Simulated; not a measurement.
# V_Mg in MgO (Fm-3m), charge −2

Aim: the structure, spin and electronic states of V_Mg in MgO (Fm-3m) with charge −2. The model is a cell of 54 host atoms with 1 Mg taken out.

Calculated with an electronic-structure code; plane-wave PAW DFT, r2SCAN; relaxation and single points of a defect supercell at fixed charge in a uniform background.

### Step 1. The structure

The cell holds 53 atoms: 26 Mg and 27 O. Cell: a = 8.925 Å, b = 8.925 Å, c = 8.925 Å, α = 60.0°, β = 60.0°, γ = 60.0°. It derives from MgO (space group Fm-3m). Nearest the centre at fractional (0.667, 0.667, 0.333): O28 at 2.10 Å, O44 at 2.10 Å, O32 at 2.10 Å, O50 at 2.10 Å, O46 at 2.10 Å, O34 at 2.10 Å, Mg35 at 2.98 Å, Mg9 at 2.98 Å. The cell carries charge −2.

As a file:

```xyz
53
Lattice="0.0000 6.3112 6.3112 6.3112 0.0000 6.3112 6.3112 6.3112 0.0000" Properties=species:S:1:pos:R:3 pbc="T T T"
Mg    0.0000    0.0000    0.0000
O     2.1037    2.1037    2.1037
Mg    2.1037    2.1037    0.0000
O     4.2075    4.2075    2.1037
Mg    4.2075    4.2075    0.0000
O     6.3112    6.3112    2.1037
Mg    2.1037    0.0000    2.1037
O     4.2075    2.1037    4.2075
Mg    4.2075    2.1037    2.1037
O     6.3112    4.2075    4.2075
Mg    6.3112    4.2075    2.1037
O     8.4150    6.3112    4.2075
Mg    4.2075    0.0000    4.2075
O     6.3112    2.1037    6.3112
Mg    6.3112    2.1037    4.2075
O     8.4150    4.2075    6.3112
Mg    8.4150    4.2075    4.2075
O    10.5187    6.3112    6.3112
Mg    0.0000    2.1037    2.1037
O     2.1037    4.2075    4.2075
Mg    2.1037    4.2075    2.1037
O     4.2075    6.3112    4.2075
Mg    4.2075    6.3112    2.1037
O     6.3112    8.4150    4.2075
Mg    2.1037    2.1037    4.2075
O     4.2075    4.2075    6.3112
Mg    4.2075    4.2075    4.2075
O     6.3112    6.3112    6.3112
Mg    6.3112    6.3112    4.2075
O     8.4150    8.4150    6.3112
Mg    4.2075    2.1037    6.3112
O     6.3112    4.2075    8.4150
Mg    6.3112    4.2075    6.3112
O     8.4150    6.3112    8.4150
Mg    8.4150    6.3112    6.3112
O    10.5187    8.4150    8.4150
Mg    0.0000    4.2075    4.2075
O     2.1037    6.3112    6.3112
Mg    2.1037    6.3112    4.2075
O     4.2075    8.4150    6.3112
Mg    4.2075    8.4150    4.2075
O     6.3112   10.5187    6.3112
Mg    2.1037    4.2075    6.3112
O     4.2075    6.3112    8.4150
Mg    4.2075    6.3112    6.3112
O     6.3112    8.4150    8.4150
Mg    6.3112    8.4150    6.3112
O     8.4150   10.5187    8.4150
Mg    4.2075    4.2075    8.4150
O     6.3112    6.3112   10.5187
O     8.4150    8.4150   10.5187
Mg    8.4150    8.4150    8.4150
O    10.5187   10.5187   10.5187
```

Known beforehand: the electronic dielectric constant, 3.24, and the static one, 10.37, from a response run on this crystal (DFPT, PBEsol) at that run's own cell.

The cell's shortest repeat is 8.9 Å.

### Step 2. Relaxation, r2SCAN

Random displacements of about 0.05 Å break the site symmetry at the start, so that the relaxation can reach a distorted minimum if there is one. Forces are taken at one point at (¼, ¼, ¼). The cell holds 2 electrons more than the neutral one, with a uniform background that keeps it neutral on the whole.

qm2.relax/input.yaml reads:

```yaml
crystal:
  lattice:
    - [0.0, 2.10374764, 2.10374764]
    - [2.10374764, 0.0, 2.10374764]
    - [2.10374764, 2.10374764, 0.0]
  atoms:
    - { symbol: Mg, position: [0.0, 0.0, 0.0] }
    - { symbol: O, position: [0.5, 0.5, 0.5] }
  supercell: [3, 3, 3]
  defects: [{ vacancy: 50 }]
total_charge: -2
basis:
  ecutwfc: 500
  xc_grid: 2
hamiltonian:
  xc: r2scan
  pseudopotentials: { kind: paw, paw: { folder: soft_1 } }
kpoints:
  mp_grid: { grid: [1, 1, 1], shift: [0.25, 0.25, 0.25] }
scf:
  occupations: { method: fixed }
  max_iter: 80
output:
  forces: true
  charged_corrections: { epsilon: 3.24, static_epsilon: 10.37 }
relax:
  f_tol: 0.02
  max_steps: 80
  random_displacement: { amplitude: 0.05, seed: 5108 }
checkpoint:
  write: "../qm2.relax.run"
  compress: false
  write_wavefunctions: true
  write_every: 100000
```

On the command line:

```bash
> dft run input.yaml --threads 4 --pin off --max-ram 15073MiB --backend cpu --events-out ev --progress --plain --runs-dir out
```

Numbers of over 12 decimals in the logs are rounded to 6 here.

The log of the run:

```text
[... repeated set-up lines and file paths are left out, and long positions are rounded to six places ...]
Engine: dft, aarch64-unknown-linux-gnu
Pseudopotentials: kind: paw
Pseudopotential: Mg, paw, valence charge 10, recommended cutoff 500 eV (meta_gga), soft_1/Mg.paw
Pseudopotential: O, paw, valence charge 6, recommended cutoff 500 eV (meta_gga), soft_1/O.paw
Functional definition: r2SCAN
  parameter k0 = 0.174
  parameter k1 = 0.065
  parameter a1 = 4.9479
  exchange = r2scan_x(k0 = k0, k1 = k1, a1 = a1)
  correlation = r2scan_c
Crystal: 53 atoms, lattice volume = 502.776 Å³
Basis set: ecut = 500 eV, 12675 PW (Γ), exchange–correlation on 144×144×144 points (8 copies of the dense FFT grid, shifted against one another)
Bands: 265, of which v1, the nominal top of the filled ones, is band 212 counted from 1 (211 counted from 0)
Symmetry: 1 space group operations
k-points: 1
Non-local potential: Mg, projectors of the file, l = 0: 3, l = 1: 2, l = 2: 1
Non-local potential: O, projectors of the file, l = 0: 2, l = 1: 2, l = 2: 1
PAW form: soft (Blöchl's): semilocal exchange-correlation on the pseudo side does not see the compensation charge
PAW frozen core: Mg, regenerated for the run's functional (the file was generated under x = pbe(κ = 0.804, μ = 0.219515), c = pbe(β = 0.066725))
PAW frozen core: O, regenerated for the run's functional (the file was generated under x = pbe(κ = 0.804, μ = 0.219515), c = pbe(β = 0.066725))
PAW one-centre angular grid: Mg, 302 points (default); XC on 224 Gauss nodes
PAW one-centre angular grid: O, 302 points (default); XC on 160 Gauss nodes
Initial density: superposition of atomic densities (chi_scale 0.1, normalization cell, long waves kept (reshape's long-wave potential 0.32 eV rms))
Initial wavefunctions: pseudopotential atomic-orbital guess
Functional: x = r2scan, c = r2scan; τ floored in thin density (d = 2e-4 eV/Å³)
iter 1 solved again at ethr=3.01e-3 eV; its pass at ethr=3.10e-3 eV (dr2=1.28e1 eV) is discarded
SCF iter   1: F=—  HF=-65488.406179 eV  |F-HF|=—  |Δ(HF+E_count)|=         —  Δρ=6.96e-2  dr2=1.28e1  dr2_τ=1.88e0  ethr=3.01e-3  ⟨swp⟩=1.0  Hψ=1053  notcnv=0  defer=49
preconditioner: auto → Resta (q_TF=auto, 2.652 Å⁻¹)  ε∞=3.0  [insulator: Δε(μ)=4.199 eV  Ē_g=17.009 eV  n_scr=168 (ndim 8)  ℏωp=24.3 eV  f_vac=0.002  ε∞_Penn≈3.0]
SCF iter   2: F=—  HF=-65496.632126 eV  |F-HF|=—  |Δ(HF+E_count)|=    8.23e0  Δρ=3.64e-2  dr2=4.16e0  dr2_τ=2.32e-1  ethr=3.01e-3  ⟨swp⟩=2.0  Hψ=413  notcnv=0  defer=48
SCF iter   3: F=—  HF=-65499.851061 eV  |F-HF|=—  |Δ(HF+E_count)|=    3.22e0  Δρ=9.91e-3  dr2=2.35e-1  dr2_τ=4.17e-2  ethr=9.80e-4  ⟨swp⟩=3.0  Hψ=435  notcnv=0  defer=51
SCF iter   4: F=—  HF=-65499.979916 eV  |F-HF|=—  |Δ(HF+E_count)|=   1.29e-1  Δρ=3.04e-3  dr2=4.15e-2  dr2_τ=5.57e-3  ethr=5.54e-5  ⟨swp⟩=2.0  Hψ=372  notcnv=0  defer=51
SCF iter   5: F=—  HF=-65499.977712 eV  |F-HF|=—  |Δ(HF+E_count)|=   2.20e-3  Δρ=7.64e-4  dr2=1.62e-3  dr2_τ=1.71e-4  ethr=9.78e-6  ⟨swp⟩=3.0  Hψ=326  notcnv=0  defer=51
SCF iter   6: F=—  HF=-65499.980492 eV  |F-HF|=—  |Δ(HF+E_count)|=   2.78e-3  Δρ=3.42e-4  dr2=4.07e-4  dr2_τ=5.14e-5  ethr=3.83e-7  ⟨swp⟩=3.0  Hψ=332  notcnv=0  defer=51
SCF iter   7: F=-65499.980477 eV  HF=-65499.980471 eV  |F-HF|=5.24e-6  |Δ(HF+E_count)|=   2.04e-5  Δρ=5.94e-5  dr2=9.02e-6  dr2_τ=1.34e-6  ethr=2.36e-9  ⟨swp⟩=4.0  Hψ=937  notcnv=0
SCF 1 converged in 7 iterations: F = -65499.980477 eV  dr2 = 9.02e-6
  greatest PAW one-centre occupation: 1.000 electrons in one spin orbital (limit 2), on the Mg atom at site 2 (counted from 0), in its partial waves of l = 0
relax step   1: F+E_penalty+E_count = -65499.98047658 eV  Δ(F+E_penalty+E_count) = +0.000e0 eV  max|allowed force component| = 2.904e0 eV/Å  Δτ_max = 0.0000 Å  (7 SCF iters, dr2 threshold 1.00e-5 eV, accepted)
[... the SCF cycles and remarks between the steps are left out from here to the last step ...]
relax step   2: F+E_penalty+E_count = -65502.76791961 eV  Δ(F+E_penalty+E_count) = -2.787e0 eV  max|allowed force component| = 9.871e-1 eV/Å  Δτ_max = 0.1633 Å  (6 SCF iters, dr2 threshold 1.00e-4 eV, accepted)
relax step   3: F+E_penalty+E_count = -65503.25499009 eV  Δ(F+E_penalty+E_count) = -4.871e-1 eV  max|allowed force component| = 3.809e-2 eV/Å  Δτ_max = 0.0704 Å  (6 SCF iters, dr2 threshold 6.09e-5 eV, accepted)
relax step   4: F+E_penalty+E_count = -65503.25499194 eV  Δ(F+E_penalty+E_count) = -1.842e-6 eV  max|allowed force component| = 3.778e-2 eV/Å  Δτ_max = 0.0000 Å  (4 SCF iters, accepted)
SCF iter   1: F=—  HF=-65503.254992 eV  |F-HF|=—  |Δ(HF+E_count)|=         —  Δρ=3.47e-4  dr2=3.43e-4  dr2_τ=2.55e-3  ethr=9.90e-7  ⟨swp⟩=5.0  Hψ=473  notcnv=0  defer=51
SCF iter   2: F=—  HF=-65503.255199 eV  |F-HF|=—  |Δ(HF+E_count)|=   2.07e-4  Δρ=1.93e-4  dr2=1.12e-4  dr2_τ=8.82e-6  ethr=8.10e-8  ⟨swp⟩=2.0  Hψ=370  notcnv=0  defer=51
SCF iter   3: F=—  HF=-65503.255228 eV  |F-HF|=—  |Δ(HF+E_count)|=   2.91e-5  Δρ=3.37e-5  dr2=3.16e-6  dr2_τ=9.20e-7  ethr=2.64e-8  ⟨swp⟩=2.0  Hψ=425  notcnv=0  defer=44
SCF iter   4: F=—  HF=-65503.255806 eV  |F-HF|=—  |Δ(HF+E_count)|=   5.78e-4  Δρ=1.52e-5  dr2=5.78e-7  dr2_τ=6.43e-8  ethr=7.45e-10  ⟨swp⟩=2.0  Hψ=329  notcnv=0  defer=44
SCF iter   5: F=—  HF=-65503.255806 eV  |F-HF|=—  |Δ(HF+E_count)|=   2.83e-7  Δρ=6.77e-6  dr2=1.61e-7  dr2_τ=2.19e-8  ethr=1.36e-10  ⟨swp⟩=2.0  Hψ=329  notcnv=0  defer=44
SCF iter   6: F=-65503.255806 eV  HF=-65503.255806 eV  |F-HF|=1.08e-9  |Δ(HF+E_count)|=   1.39e-8  Δρ=1.29e-6  dr2=4.75e-9  dr2_τ=6.14e-10  ethr=2.36e-11  ⟨swp⟩=4.0  Hψ=778  notcnv=0
SCF 5 converged in 6 iterations: F = -65503.255806 eV  dr2 = 4.75e-9
relax step   5: F+E_penalty+E_count = -65503.25580606 eV  Δ(F+E_penalty+E_count) = -8.141e-4 eV  max|allowed force component| = 5.062e-3 eV/Å  Δτ_max = 0.0050 Å  (6 SCF iters, accepted)
NSCF: frozen V_eff on 1 k-points
the band table was solved once a step of the walk had ended and its energy, with any forces and stress, was formed, with the checks that follow a solve (1122 applications of the Hamiltonian). They found nothing against the state; [...]
iter 1 solved again at ethr=1.15e-12 eV; its pass at ethr=3.10e-3 eV (dr2=4.87e-9 eV) is discarded
SCF iter   1: F=—  HF=-65503.255806 eV  |F-HF|=—  |Δ(HF+E_count)|=         —  Δρ=1.29e-6  dr2=4.75e-9  dr2_τ=6.13e-10  ethr=1.15e-12  ⟨swp⟩=3.0  Hψ=1023  notcnv=0
SCF iter   2: F=-65503.255806 eV  HF=-65503.255806 eV  |F-HF|=4.22e-10  |Δ(HF+E_count)|=   1.75e-9  Δρ=6.28e-7  dr2=1.20e-9  dr2_τ=8.11e-11  ethr=1.12e-12  ⟨swp⟩=2.0  Hψ=481  notcnv=0
SCF 6 converged in 2 iterations: F = -65503.255806 eV  dr2 = 1.20e-9
NSCF: frozen V_eff on 1 k-points
the band table was solved once a step of the walk had ended and its energy, with any forces and stress, was formed, with the checks that follow a solve (788 applications of the Hamiltonian). They found nothing against the state; [...]
SCF converged after 2 iterations
Free energy (F): -65503.255806 eV
Harris-Foulkes:  -65503.255806 eV  (|F-HF|=4.22e-10)
Internal energy: -65503.255806 eV  (E = F + TS)
E sigma→0 (E₀):  -65503.255806 eV
Fermi energy:    7.516633 eV
--- Per-component energies (eV) ---
  E_band       = -8277.817697
  E_kinetic    = 6555.522643
  E_local      = -45460.232839  (includes V_loc(G=0)·N_el)
  E_nonlocal   = 6469.860391
  E_hartree    = 15230.752812
  E_xc         = -2655.053357
  E_vxc        = -3824.611704  (∫ρ·V_xc dr)
  E_paw        = -12364.821231  (= ΣΔE_a)
  E_vpaw       = -2724.193886  (= ΣTr[D̂ρ^β])
  E_aug_tail   = 0.007325  (compensation charges beyond the density's cutoff)
  E_vtau       = 244.324543  (kinetic-family band-sum trace: ∫τ·v_τ [+ j·A + Jᵃ·Aᵃ] dr)
  E_ewald      = -33277.747731
  E_core_change = -1.543820  (= ΣΔE_core)
  E_smearing   = -0.000000  (= −TS)
  E_closure    = 0.000000  (closes the sum)
  E_deformation_potential = -35.710461  (in the stress; not in F)
  Σ components = -65503.255806   (vs F -65503.255806, Δ=0.00e0)
--- Forces (eV/Å), atoms counted from 1 ---
  atom   1  Mg    -0.00054160    -0.00047592     0.00054131
  atom   2  O     -0.00033356    -0.00101702     0.00089845
  [... 25 atoms left out ...]
  atom  28  O      0.00081789    -0.00030891     0.00398373
  [... 3 atoms left out ...]
  atom  32  O      0.00018876     0.00322658     0.00125957
  [... 1 atom left out ...]
  atom  34  O     -0.00520763     0.00102596    -0.00132470
  atom  35  Mg    -0.00219133    -0.00039722     0.00207421
  [... 3 atoms left out ...]
  atom  39  Mg    -0.00213682     0.00058745    -0.00235737
  [... 4 atoms left out ...]
  atom  44  O      0.00465637     0.00177478     0.00056659
  [... 1 atom left out ...]
  atom  46  O     -0.00077070    -0.00420577    -0.00002197
  atom  47  Mg     0.00013030    -0.00248557     0.00211531
  [... 2 atoms left out ...]
  atom  50  O     -0.00092808    -0.00202993    -0.00427987
  [... 1 atom left out ...]
  atom  52  Mg    -0.00190148    -0.00243969     0.00065850
  [... 1 atom left out ...]
  max |Σ_I F_I| component: 8.71e-3 eV/Å
--- Charged-cell corrections in eV (Makov–Payne, q = -2.000 e, ε = 10.370) ---
  F (periodic)     = -65503.255806  (uncorrected; the corrections below are reported, never added to it)
  E_corr1          = +1.008752  (monopole, q²α_M/2εL)
  F Makov-Payne    = -65502.247054  (F + E_corr1; no measured alignment; for a localised charge, not one spread in a band: unchecked)
  no potential alignment in this run, which stands beside a crystal: run the host's input off dft write-host-input, and read the two finished runs by dft place-levels (neither reads a slab, a wire or a sheet, whose cell leaves a vacuum)
--- Band table (eV) ---
  k-point 0: bands = ["-67.8825", "-67.8824", "-67.8803", "-67.8802", [... 257 left out ...] "20.9408", "20.9409", "20.9818", "21.0953"]
--- Relaxed structure (5 steps of the walk, 5 accepted, 0 SCFs on fresh bases) ---
  F+E_penalty+E_count = -65503.25580606 eV   max|allowed force component| = 5.062e-3 eV/Å
  atoms:
    - { symbol: Mg, position: [0.000227, 0.000268, -0.000542] }
    - { symbol: O, position: [0.166760, 0.166796, 0.166498] }
    [... 25 atoms left out ...]
    - { symbol: O, position: [0.490002, 0.490014, 0.509582] }
    [... 3 atoms left out ...]
    - { symbol: O, position: [0.489985, 0.843477, 0.156131] }
    [... 1 atom left out ...]
    - { symbol: O, position: [0.490077, 0.843623, 0.509673] }
    - { symbol: Mg, position: [0.341988, 0.666813, 0.657680] }
    [... 3 atoms left out ...]
    - { symbol: Mg, position: [0.666737, -0.008461, 0.332863] }
    [... 4 atoms left out ...]
    - { symbol: O, position: [0.843447, 0.490032, 0.156097] }
    [... 1 atom left out ...]
    - { symbol: O, position: [0.843552, 0.490127, 0.509689] }
    - { symbol: Mg, position: [0.666779, 0.342003, 0.657696] }
    [... 2 atoms left out ...]
    - { symbol: O, position: [0.843564, 0.843583, 0.156231] }
    [... 1 atom left out ...]
    - { symbol: Mg, position: [0.666745, 0.666783, 0.657609] }
    [... 1 atom left out ...]
```

The job ended after 62 s (4 threads of Arm Neoverse V1, shared host; peak memory 1.4 GiB).

The steps of the relaxation:

```tsv
step	energy less that of the first step (eV)	largest force component (eV/Å)
1	0.0000	2.9042
2	-2.7874	0.9871
3	-3.2745	0.0381
4	-3.2745	0.0378
5	-3.2753	0.0051
```

The atoms that moved most (Å, from the sites as typed, ahead of the random displacement, the mean shift of all atoms taken out):

```tsv
atom	dx	dy	dz	length
O34	0.128	0.001	0.001	0.128
O46	0.001	0.128	0.001	0.128
O44	-0.128	-0.001	-0.001	0.128
O28	-0.001	-0.001	-0.128	0.128
O50	0.001	0.001	0.128	0.128
O32	-0.001	-0.128	-0.001	0.128
Mg33	0.000	0.055	0.055	0.077
Mg52	-0.055	-0.055	0.000	0.077
```

The largest force component ends at 0.0051 eV/Å, within the tolerance of 0.02 eV/Å. The energy fell by 3.28 eV, counted from the randomly displaced start.

Neighbours of the ideal centre at the end:

```tsv
atom	distance (Å)
O46	2.229
O34	2.230
O28	2.230
O50	2.233
O44	2.233
O32	2.233
Mg52	2.895
Mg35	2.896
Mg47	2.896
Mg15	2.898
Mg39	2.898
Mg45	2.898
Mg33	2.898
Mg9	2.899
Mg21	2.899
Mg49	2.901
```

(Continued in part 2 of 2.)

[Logs are printed without paths, hosts, clocks, repeated set-up lines and the standing remarks that a program may print on its own settings, such as how far it seeks lower states.]

[Hosts, paths, dates, database ids (printed as entryN), source tags and the programs' standing remarks are cut or masked in the printed files.]

[A defect's name tells the site on which it was built; relaxed atoms can leave that site.]

[For some hosts the program warned that the k-mesh of the response run may be too coarse for force constants and the static dielectric constant; such warnings are not shown here.]
